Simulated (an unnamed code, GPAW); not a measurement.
# PtSeS (model structure): second-harmonic generation and kin

Aim: the second-order susceptibility of PtSeS (model structure), which has no centre of inversion. The structure is a model built here, which may or may not match a known phase. The cell is first relaxed with the unnamed code.

Method: DFT, LDA, plane-wave PAW (GPAW data sets), scalar-relativistic, independent-particle second-harmonic generation, in GPAW 26.7.0.

### Step 1. Starting point

The cell holds 3 atoms: 1 Pt, 1 Se and 1 S. Its edges and angles: a = 3.590 Å, b = 3.590 Å, c = 28.680 Å, α = 90.0°, β = 90.0°, γ = 120.0°. The Se of the upper face replaced by S in a single layer of PtSe2. Vacuum lies along c. The height across the vacuum is the one that the program set for its solve, not the one typed.

### Step 2. Relaxation

The structure was built or cut out here, so it is relaxed before any spectrum is computed.

This step: DFT, LDA, plane-wave PAW, default files, scalar-relativistic, relaxation (unnamed code).

Input file input.yaml:

```yaml
crystal:
  lattice:
    - [3.5902925469, 2.9e-09, 0.0]
    - [-1.795146276, 3.1092845512, 0.0]
    - [0.0, 0.0, 18.531]
  atoms:
    - { symbol: Pt, position: [0.3333333333, 0.6666666667, 0.5] }
    - { symbol: Se, position: [0.6666666667, 0.3333333333, 0.43416097] }
    - { symbol: S, position: [0.0, 0.0, 0.56583903] }
  periodic: [true, true, false]
kpoints:
  mp_grid: { grid: [7, 7, 1] }
scf:
  occupations: { method: fermi_dirac, width: 0.05 }
hamiltonian:
  xc: lda
output:
  forces: true
  stress: true
  write_density: true
  write_potential: true
  elf: true
  volumetric_format: npy
relax:
  f_tol: 0.02
  max_steps: 50
  cell: {}
```

Run with:

```sh
$ dft run input.yaml --threads 1 --pin off --max-ram 4096MiB --backend cpu --events-out ev --progress --plain --runs-dir out
```

Numbers of over 12 decimals in the logs are rounded to 6 here.

Output:

```text
[...]
F+E_penalty+E_count = -18498.78517228 eV   max|allowed force component| = 7.166e-3 eV/Å   (the final SCF, on the basis selected at the relaxed cell)
  cell:  # Å, volume = 320.0917 Å³
    - [3.589884, 2.9219105331700965e-9, 0]
    - [-1.794942, 3.108931, 0]
    - [0, 0, 28.680252]
  atoms:
    - { symbol: Pt, position: [0.333333, 0.666667, 0.324643] }
    - { symbol: Se, position: [0.666667, 0.333333, 0.278516] }
    - { symbol: S, position: [0, -1.4524132900275062e-19, 0.366028] }
[key lines of the parts left out:]
SCF converged after 8 iterations
Free energy (F): -18498.785172 eV
Fermi energy:    -5.345512 eV
P = ½ c Tr σ = 0.0031 N/m
```

It took 26 s on 1 thread of Intel Xeon Platinum 8488C (Sapphire Rapids), shared host; peak memory 0.5 GiB.

With the open boundary the program solves in a cell lengthened to 28.7 Å along the normal; volumes below are of that cell.

Step by step:

```tsv
step	energy less that of the first step (eV)	largest force component (eV/Å)	volume (Å³)
1	0.0000	1.3523	320.16
2	-0.0550	0.3636	320.46
3	-0.0612	0.1327	320.46
4	-0.0619	0.0070	320.09
5*	-0.0619	0.0072	320.09
```

Relaxation steps marked * repeat the geometry before them on a plane-wave basis chosen anew for their cell, so energy and pressure can jump there.

The run keeps the 6 symmetry operations that it works with, so distortions that break them were not tested.

```tsv
cell as run	before	after	change
a (Å)	3.590	3.590	-0.0 %
b (Å)	3.590	3.590	-0.0 %
```

The atoms that moved most (Å, along periodic axes as changes of fractional coordinates times the final cell, across vacuum about the mean position):

```tsv
atom	dx	dy	dz	length
Se2	0.000	0.000	-0.058	0.058
Pt1	0.000	0.000	0.045	0.045
S3	0.000	0.000	0.012	0.012
```

Final coordinates:

```cif
data_structure
_symmetry_space_group_name_H-M 'P 1'
_symmetry_Int_Tables_number 1
_cell_length_a 3.5899
_cell_length_b 3.5899
_cell_length_c 28.6803
_cell_angle_alpha 90.000
_cell_angle_beta 90.000
_cell_angle_gamma 120.000
_cell_volume 320.09
loop_
_atom_site_label
_atom_site_type_symbol
_atom_site_fract_x
_atom_site_fract_y
_atom_site_fract_z
_atom_site_occupancy
Pt1 Pt 0.33333 0.66667 0.32464 1
Se2 Se 0.66667 0.33333 0.27852 1
S3 S 0.00000 0.00000 0.36603 1
```

The relaxation ends with a largest force component of 0.0072 eV/Å.

### Step 3. Ground state

First the ground state: is it a metal or has it a gap?

This step: DFT, LDA, plane-wave PAW (GPAW data sets), scalar-relativistic, ground state (GPAW 26.7.0).

The cell differs from the one that the last finished run ended in (c 28.680 → 18.531 Å).

Input file gs.py:

```python
from ase import Atoms
from ase.dft.bandgap import bandgap
from gpaw import GPAW, PW, FermiDirac

atoms = Atoms(['Pt', 'Se', 'S'],
              cell=[[3.589883910727, 0.000000002922, 0.000000000000],
                    [-1.794941957894, 3.108930661866, 0.000000000000],
                    [0.000000000000, 0.000000000000, 18.531000000000]],
              scaled_positions=[[0.333333333333, 0.666666666667, 0.503669689200],
                                [0.666666666667, 0.333333333333, 0.432279229500],
                                [0.000000000000, 1.000000000000, 0.567720770500]],
              pbc=[True, True, False])
atoms.calc = GPAW(mode=PW(450), xc='LDA', kpts={'size': (7, 7, 1), 'gamma': True},
                  occupations=FermiDirac(0.05), maxiter=150, txt='gs.txt')
print('energy (eV)', atoms.get_potential_energy())
print('Fermi level (eV)', atoms.calc.get_fermi_level())
print('valence electrons', atoms.calc.get_number_of_electrons())
print('gap (eV)', bandgap(atoms.calc, output=None)[0])
print('direct gap (eV)', bandgap(atoms.calc, direct=True, output=None)[0])
atoms.calc.write('gs.gpw')
```

Run with:

```sh
$ OMP_NUM_THREADS=1 python gs.py
```

Output:

```text
__  _  _
 | _ |_)|_||  |
 |__||  | ||/\| - 26.7.0

Versions:
  Python: 3.12.14
  ASE:    3.29.0
  Numpy:  2.5.5
  Scipy:  1.18.1
  Libxc:  7.0.0

Input parameters:
  mode=PW(ecut=450.000000),
  kpts=MonkhorstPack(size=(7, 7, 1), gamma=True),
  maxiter=150,
  occupations=Occupations(name='fermi-dirac', width=0.05, fixmagmom=False),
  xc=XC(name='LDA')

Diagonalizing LCAO Hamiltonian
Converting LCAO to pw mode

[...]
|         18 |         3.424 |     0.000 |
|         19 |         3.635 |     0.000 |

Gap: 1.618 eV
Transition (v -> c):
  (s=0, k=2, n=13, [0.29, -0.14, 0.00]) -> (s=0, k=6, n=14, [0.43, 0.29, 0.00])
Direct/indirect transitions are different
Direct gap: 1.807 eV
Transition at: (s=0, k=2, n=13, [0.29, -0.14, 0.00])
vacuum-level: 3.610  # V

--- standard output ---
energy (eV) -17.712095
Fermi level (eV) -1.748242
valence electrons 28.0
gap (eV) 1.618321
direct gap (eV) 1.806686
[key lines of the parts left out:]
Converged in 14 steps
Free energy:     -17.712095
dipole moment: (-6.047528, -9.792456, -0.057027)  # |e|*Ang
```

Numbers from this step:

| Property | Result |
| --- | --- |
| energy | -17.71 eV |
| Fermi energy | -1.748 eV |
| gap on the k-mesh | 1.618 eV |
| direct gap on the mesh | 1.807 eV |
| electrons | 28 |

There is a gap, 1.62 eV on this mesh (points off the mesh can give less).

### Step 4. Momentum matrix elements

First the matrix elements, on the mesh without point-group folding.

This step: DFT, LDA, plane-wave PAW (GPAW data sets), scalar-relativistic, bands at fixed density, momentum matrix elements (GPAW 26.7.0).

Input file nlo.py:

```python
from ase.dft.bandgap import bandgap
from gpaw import GPAW, FermiDirac
from gpaw.nlopt.matrixel import make_nlodata

calc = GPAW('gs.gpw').fixed_density(kpts={'size': (18, 18, 1), 'gamma': True}, nbands=33, convergence={'bands': 27},
                                    occupations=FermiDirac(0.001), symmetry={'point_group': False, 'time_reversal': True}, txt='nlo.txt')
print('gap (eV)', bandgap(calc, output=None)[0])
print('direct gap (eV)', bandgap(calc, direct=True, output=None)[0])
print('top band over the Fermi level (eV)', min(calc.get_eigenvalues(kpt=k)[26] for k in range(len(calc.get_ibz_k_points()))) - calc.get_fermi_level())
calc.write('nlo.gpw', mode='all')
make_nlodata('nlo.gpw', ni=2, nf=27).write('mml.npz')
```

Run with:

```sh
$ OMP_NUM_THREADS=1 python nlo.py
```

Output:

```text
Diagonalizing LCAO Hamiltonian
Converting LCAO to pw mode
convergence criteria:
- Maximum integral of absolute [eigenst]ate change: 4e-08 eV^2 / valence electron
maximum number of iterations: 150

SCF iterations
|iter     |      energy | eigst |  dens |
|iter:   1||             | +2.51 |       |
|iter:   2||             | +0.97 |       |
|iter:   3||             | -0.35 |       |
[...]
|iter:   9||             | -6.69 |       |
|iter:  10||             | -7.36 |       |
|iter:  11||             | -7.79c|       |
SCF steps: 11
  __  _  _
 | _ |_)|_||  |
[...]
Python: 3.12.14
  ASE:    3.29.0
  Numpy:  2.5.5
  Scipy:  1.18.1
  Libxc:  7.0.0

Input parameters:
  mode=PW(ecut=450.000000),
  convergence={'bands': 27},
  gpts=array([18, 18, 96]),
  kpts=MonkhorstPack(size=(18, 18, 1), gamma=True),
  maxiter=150,
  nbands=33,
  occupations=Occupations(name='fermi-dirac', width=0.001, fixmagmom=False),
  parallel={},
  symmetry=Symmetry(point_group=False),
  xc=XC(name='LDA')

--- standard output ---
gap (eV) 1.502290
direct gap (eV) 1.606202
top band over the Fermi level (eV) 10.027167
Calculating momentum matrix elements for spin channel 0.
```

This step gave:

* direct gap on the mesh: 1.606 eV

### Step 5. Second-harmonic generation

χ(2) couples two photons to one and vanishes in a crystal with a centre of inversion.

This step: DFT, LDA, plane-wave PAW (GPAW data sets), scalar-relativistic, independent-particle second-harmonic generation (GPAW 26.7.0).

Input file shg.py:

```python
import numpy as np
from gpaw.mpi import world
from gpaw.nlopt.basic import NLOData
from gpaw.nlopt.shg import get_shg

nlodata = NLOData.load('mml.npz', comm=world)
w = np.linspace(0.05, 6, 121)
for pol in ['xxy', 'xxz', 'zxx', 'zzz']:
    x = get_shg(nlodata, freqs=w, eta=0.05, pol=pol, eshift=0.5, gauge='lg', out_name=f'shg_{pol}.npy')
    np.savetxt(f'shg_{pol}.txt', np.c_[w, x[1].real * 1e12, x[1].imag * 1e12], fmt='%.5g', header='eV, Re and Im chi(2) in pm/V')
```

Run with:

```sh
$ OMP_NUM_THREADS=1 python shg.py
```

Output:

```text

--- standard output ---
Calculating SHG spectrum (in 1 cores).
Calculation in the lg gauge for element xxy.

Calculating SHG spectrum (in 1 cores).
Calculation in the lg gauge for element xxz.

Calculating SHG spectrum (in 1 cores).
Calculation in the lg gauge for element zxx.

Calculating SHG spectrum (in 1 cores).
Calculation in the lg gauge for element zzz.
```

This step gave:

| Item | Value |
| --- | --- |
| largest chi(2) component at low energy | 42.26 nm pm/V |
| largest chi(2) at a resonance | 535.7 nm pm/V |

The |χ(2)(−2ω;ω,ω)| by pump photon energy; values in nm pm/V:

```tsv
pump photon energy (eV)	xxy	xxz	zxx	zzz
0.25	27.0	44.9	26.4	2.12
0.50	33.0	55.5	32.4	2.45
0.75	47.2	86.4	48.2	3.36
1.00	96.1	254	102	7.25
1.25	424	253	411	16.8
1.50	253	133	231	27.1
1.75	161	141	203	24.1
2.00	165	183	102	23.8
2.25	102	158	220	50.5
2.50	108	157	94.1	12.8
2.75	195	126	111	61.4
3.00	142	118	96.3	79.9
3.25	66.2	84.8	405	68.1
3.50	294	142	145	160
3.75	177	61.1	234	110
4.00	36.7	78.7	38.6	40.2
4.25	134	80.8	59.1	40.9
4.50	36.6	55.4	82.8	25.4
4.75	20.9	14.6	35.4	44.6
5.00	13.6	19.5	46.2	8.30
5.25	13.2	16.3	31.8	15.8
5.50	30.4	46.1	6.03	15.5
5.75	8.75	29.8	13.5	26.4
6.00	23.8	16.9	45.5	35.9
```

### Step 6. Shift current

Without inversion, absorption moves charge within the cell, which gives a direct current under uniform light.

This step: DFT, LDA, plane-wave PAW (GPAW data sets), scalar-relativistic, independent-particle shift current (GPAW 26.7.0).

Input file shift.py:

```python
import numpy as np
from ase.units import Ha
from gpaw.mpi import world
from gpaw.nlopt.basic import NLOData
from gpaw.nlopt.shift import get_shift

nlodata = NLOData.load('mml.npz', comm=world)
w = np.linspace(0.0, 8, 121)
for pol in ['xxy', 'xxz', 'zxx', 'zzz']:
    x = get_shift(nlodata, freqs=w, eta=0.1, pol=pol, eshift=0.5 / Ha, Etol=0.01, out_name=f'shift_{pol}.npy')
    np.savetxt(f'shift_{pol}.txt', np.c_[w, x[1].real * 1e6], fmt='%.5g', header='eV, sigma in uA/V^2')
```

Run with:

```sh
$ OMP_NUM_THREADS=1 python shift.py
```

Output:

```text

--- standard output ---
Calculating shift current (in 1 cores).
Calculation for element xxy.

Calculating shift current (in 1 cores).
Calculation for element xxz.

Calculating shift current (in 1 cores).
Calculation for element zxx.

Calculating shift current (in 1 cores).
Calculation for element zzz.
```

Read-outs, printed or worked out from the files:

| Item | Value |
| --- | --- |
| largest shift conductivity in size | 28.32 nm uA/V² |

The shift-current conductivity by photon energy; values in nm uA/V²:

```tsv
photon energy (eV)	xxy	xxz	zxx	zzz
0.0	0	0	0	0
0.5	-0.0565	-0.114	-0.0851	0.00148
1.0	-0.130	-0.291	-0.228	0.00412
1.5	-0.232	-0.741	-0.662	0.0115
2.0	2.27	-4.30	-5.72	0.0870
2.5	-12.3	-23.1	-13.7	0.930
3.0	-6.43	-20.1	-3.22	-0.915
3.5	-22.5	-13.9	-2.01	1.12
4.0	-9.87	-3.64	-1.89	0.0794
4.5	-9.89	-2.49	-4.64	0.0471
5.0	-8.46	2.44	-2.35	0.502
5.5	3.77	13.0	-2.39	-0.736
6.0	-2.01	2.76	-2.89	-1.25
6.5	-2.82	-5.84	-0.795	-6.86
7.0	-3.22	-9.72	1.37	-0.00592
7.5	4.09	9.71	-0.853	6.08
8.0	-2.55	-0.206	-7.07	0.186
```

### Step 7. Scissors in SHG of 1.5 eV

A scissors shift moves all empty bands up rigidly, as a cheap stand-in for the quasiparticle correction.

This step: DFT, LDA, plane-wave PAW (GPAW data sets), scalar-relativistic, independent-particle second-harmonic generation (GPAW 26.7.0).

Input file shg.py:

```python
import numpy as np
from gpaw.mpi import world
from gpaw.nlopt.basic import NLOData
from gpaw.nlopt.shg import get_shg

nlodata = NLOData.load('mml.npz', comm=world)
w = np.linspace(0.05, 6, 121)
for pol in ['xxy', 'xxz']:
    x = get_shg(nlodata, freqs=w, eta=0.05, pol=pol, eshift=1.5, gauge='lg', out_name=f'shg_{pol}.npy')
    np.savetxt(f'shg_{pol}.txt', np.c_[w, x[1].real * 1e12, x[1].imag * 1e12], fmt='%.5g', header='eV, Re and Im chi(2) in pm/V')
```

Run with:

```sh
$ OMP_NUM_THREADS=1 python shg.py
```

Output:

```text

--- standard output ---
Calculating SHG spectrum (in 1 cores).
Calculation in the lg gauge for element xxy.

Calculating SHG spectrum (in 1 cores).
Calculation in the lg gauge for element xxz.
```

This step gave:

| Property | Result |
| --- | --- |
| largest chi(2) component at low energy | 20.05 nm pm/V |
| largest chi(2) at a resonance | 306.0 nm pm/V |

The |χ(2)(−2ω;ω,ω)| by pump photon energy; values in nm pm/V:

```tsv
pump photon energy (eV)	xxy	xxz
0.25	11.9	20.6
0.50	13.2	22.7
0.75	15.9	26.9
1.00	21.1	35.7
1.25	32.1	57.8
1.50	68.6	171
1.75	274	169
2.00	156	78.0
2.25	105	75.6
2.50	105	69.7
2.75	69.5	60.4
3.00	106	104
3.25	110	141
3.50	223	153
3.75	114	73.5
4.00	99.0	74.0
4.25	169	117
4.50	169	126
4.75	69.3	38.8
5.00	57.3	70.8
5.25	14.2	40.6
5.50	6.12	40.4
5.75	16.7	11.9
6.00	18.2	27.2
```

The low-energy χ(2) xxz goes from 42.3 to 20.0 nm pm/V.

### Step 8. Summary of results

```
largest chi(2) component at low energy (second-harmonic generation, xxz, scissors 0.5 eV) : 42.3 nm pm/V
largest shift conductivity in size (shift current, scissors 0.5 eV)                       : 28.3 nm uA/V²
largest chi(2) component at low energy (scissors in SHG of 1.5 eV, xxz)                   : 20.0 nm pm/V
```

χ(2) at low energy, read on the largest component that both runs hold, moves in “scissors in SHG of 1.5 eV” (-53 %). The largest component at low energy is 42.3 nm pm/V with a scissors shift of 0.5 eV; the highest resonance of the components run reaches 536 nm pm/V on the program's fine grid, a height that hangs on mesh and broadening. Heights and fine structure depend on the k-mesh and the broadening typed. These are independent-particle sums without local fields or excitons; the scissors shift is typed, and χ(2) falls as the gap grows. The scripts print values over the cell's volume; the tables give them times the cell height, 1.85 nm. Far below the gap xxz and zxx should agree (Kleinman symmetry); they don't here, so these values are doubtful. Spin-orbit coupling is left out although heavy atoms are present.

[Machine, clock and banner lines and Python warnings are left out of the logs.]

[Logs are printed without paths, hosts, clocks, repeated set-up lines and the standing remarks that a program may print on its own settings, such as how far it seeks lower states.]

[Hosts, paths, dates, database ids (printed as entryN), source tags and the programs' standing remarks are cut or masked in the printed files.]
